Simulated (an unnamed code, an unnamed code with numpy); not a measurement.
## TiO2: Seebeck coefficient, 300 K against p-type doping, fitted and tested on a withheld row

System: TiO2, 3 Ti and 6 O in the cell, space group C2/m. Cell as run: a = 2.948, b = 4.710, c = 7.210 Å, angles 88.7, 78.2, 90.0°, 9 atoms. From the study “TiO2: band edges, effective masses and transport”.

Method: DFT PBEsol, scalar-relativistic, plane waves, PAW; PAW set soft_1 (unnamed code). Settings shared by all rows: cutoff 600 eV. At 300 K and 1e18 cm⁻³ the electrons give a Lorenz number of 2.62e-8 V²/K², against 1.86e-8 for one parabolic band: non-parabolic or further bands raise it, and so does an edge that the interpolation resolves poorly, so the value is rough. Semilocal functionals usually give gaps that are too small, and light masses that are too light along with them.

Boltzmann transport in rigid bands with a constant relaxation time, without phonon drag. Mean of the diagonal.

Results; the value marked ? is withheld:

```tsv
p-type doping (cm⁻³)	Seebeck coefficient, 300 K (μV/K)
1.000e17	773.2
1.000e18	574.9
3.000e18	480.5
1.000e19	?
3.000e19	285.9
1.000e20	191.0
3.000e20	116.3
1.000e21	56.8
```

Q: Fit the rows given and predict the Seebeck coefficient, 300 K at p-type doping = 1.000e19 cm⁻³.

**Law.** For a non-degenerate semiconductor the Seebeck coefficient moves by (k/e) ln 10 = 198 μV/K for each decade of carriers, a straight line in log10 n. Only rows with |S| over 200 μV/K (a picked bound, near the onset of degeneracy) and past any maximum of |S| are used. In symbols, S = c0 + c1 log10 n, with Seebeck coefficient, 300 K in μV/K.

**Fit.** Least squares on 4 rows: the means are 18.2385 for log10 n and 528.625 for the value; the sums about the means are Sxx = 3.18153 and Sxy = -626.035. So c1 = Sxy/Sxx = -196.772 and c0 = 528.625 − c1 × 18.2385 = 4117.45.

```tsv
p-type doping (cm⁻³)	log10 n	computed	fit	computed − fit
1.000e17	17	773.2	772.33	0.87
1.000e18	18	574.9	575.55	-0.65
3.000e18	18.477	480.5	481.69	-1.19
3.000e19	19.477	285.9	284.92	0.98
```

The slope is -197 μV/K a decade, 99 % of the non-degenerate 198.

**Prediction.** At p-type doping = 1.000e19 cm⁻³, log10 n = 19, so the law predicts 378.78 μV/K. The computed value is 377.8 μV/K, 0.98 below the prediction (0.3 % of it). The row lies between fitted rows, so this is an interpolation. The miss is about equal to the rms residual of the fit, 0.95.

Measured cost of this study's runs, whether or not they are used above (unnamed code, PBEsol, TiO2, 9 atoms, cutoff 600 eV), all on 4 threads of Arm Neoverse V2, shared host:

| run | k-mesh | dense mesh | runs | wall time |
| --- | --- | --- | --- | --- |
| SCF | 6×4×6 | – | 1 | 13 s |
| cell relaxation | 8×6×8 | – | 2 | 63 s to 4.8 min each |
| SCF, dense-mesh levels and bands, from a saved state | 8×6×8 | 8×6×8 | 1 | 34 s |
| SCF and states at listed k-points, from a saved state | 8×6×8 | – | 3 | 19 to 44 s each |

Each time is that of one step. Some steps read the files of earlier runs, which need not all be listed here.

[Launcher and loader lines and one remark on files are left out of these logs.]

[Logs are printed without paths, hosts, clocks, repeated set-up lines and the standing remarks that a program may print on its own settings, such as how far it seeks lower states.]

[Hosts, paths, dates, database ids (printed as entryN), source tags and the programs' standing remarks are cut or masked in the printed files.]
